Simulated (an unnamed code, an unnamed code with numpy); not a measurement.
## ZnO (zincite): Seebeck coefficient, 600 K against p-type doping, fitted and tested on a withheld row

System: ZnO (zincite), 2 Zn and 2 O in the cell, space group P6_3mc. Cell as run: a = 3.249, b = 3.249, c = 5.206 Å, angles 90.0, 90.0, 120.0°, 4 atoms. From the study “ZnO (zincite): band edges, effective masses and transport”.

Method: DFT PBE, scalar-relativistic, plane waves, PAW (unnamed code). Settings shared by all rows: cutoff 420 eV, Gaussian occupations. Semilocal functionals usually give gaps that are too small, and light masses that are too light along with them. The cell is held at the given size, where this functional leaves a pressure of 4.9 GPa; gaps, masses and elastic constants belong to that cell.

Boltzmann transport in rigid bands with a constant relaxation time, without phonon drag. Mean of the diagonal.

Computed values, one withheld:

```csv
p-type doping (cm⁻³),"Seebeck coefficient, 600 K (μV/K)"
1.000e17,434.3
1.000e18,737.5
3.000e18,649.7
1.000e19,546.9
3.000e19,?
1.000e20,351.1
3.000e20,261.9
1.000e21,174.5
```

What Seebeck coefficient, 600 K should the row at p-type doping = 3.000e19 cm⁻³ hold? Fit a suitable law to the other rows.

**Law.** For a non-degenerate semiconductor the Seebeck coefficient moves by (k/e) ln 10 = 198 μV/K for each decade of carriers, a straight line in log10 n. Only rows with |S| over 200 μV/K (a picked bound, near the onset of degeneracy) and past any maximum of |S| are used. In symbols, S = c0 + c1 log10 n, with Seebeck coefficient, 600 K in μV/K.

**Fit.** Least squares on 4 rows: the means are 19.4885 for log10 n and 452.4 for the value; the sums about the means are Sxx = 2.50053 and Sxy = -485.856. So c1 = Sxy/Sxx = -194.301 and c0 = 452.4 − c1 × 19.4885 = 4239.04.

| p-type doping (cm⁻³) | log10 n | computed | fit | computed − fit |
| --- | --- | --- | --- | --- |
| 3.000e18 | 18.477 | 649.7 | 648.94 | 0.76 |
| 1.000e19 | 19 | 546.9 | 547.32 | -0.42 |
| 1.000e20 | 20 | 351.1 | 353.02 | -1.92 |
| 3.000e20 | 20.477 | 261.9 | 260.34 | 1.56 |

The slope is -194 μV/K a decade, 98 % of the non-degenerate 198.

**Prediction.** At p-type doping = 3.000e19 cm⁻³, log10 n = 19.477, so the law predicts 454.64 μV/K. The computed value is 452.9 μV/K, 1.74 below the prediction (0.4 % of it). The row lies between fitted rows, so this is an interpolation. The miss is 1.3 times the rms residual of the fit, 1.31.

Measured cost of this study's runs, whether or not they are used above (unnamed code, PBE, ZnO, 4 atoms, cutoff 420 eV), all on 4 threads of Intel Xeon 6975P-C (Granite Rapids), shared host:

| run | k-mesh | dense mesh | wall time |
| --- | --- | --- | --- |
| SCF | 6×6×4 | – | 0.38 s |
| relaxation of atoms | 9×9×6 | – | 3.1 s |
| SCF, dense-mesh levels and bands, from a saved state | 9×9×6 | 18×18×8 | 2.8 s |
| SCF and states at listed k-points, from a saved state | 9×9×6 | – | 1.8 s |

Each time is that of one step. Some steps read the files of earlier runs, which need not all be listed here.

[Launcher and loader lines and one remark on files are left out of these logs.]

[Logs are printed without paths, hosts, clocks, repeated set-up lines and the standing remarks that a program may print on its own settings, such as how far it seeks lower states.]

[Hosts, paths, dates, database ids (printed as entryN), source tags and the programs' standing remarks are cut or masked in the printed files.]
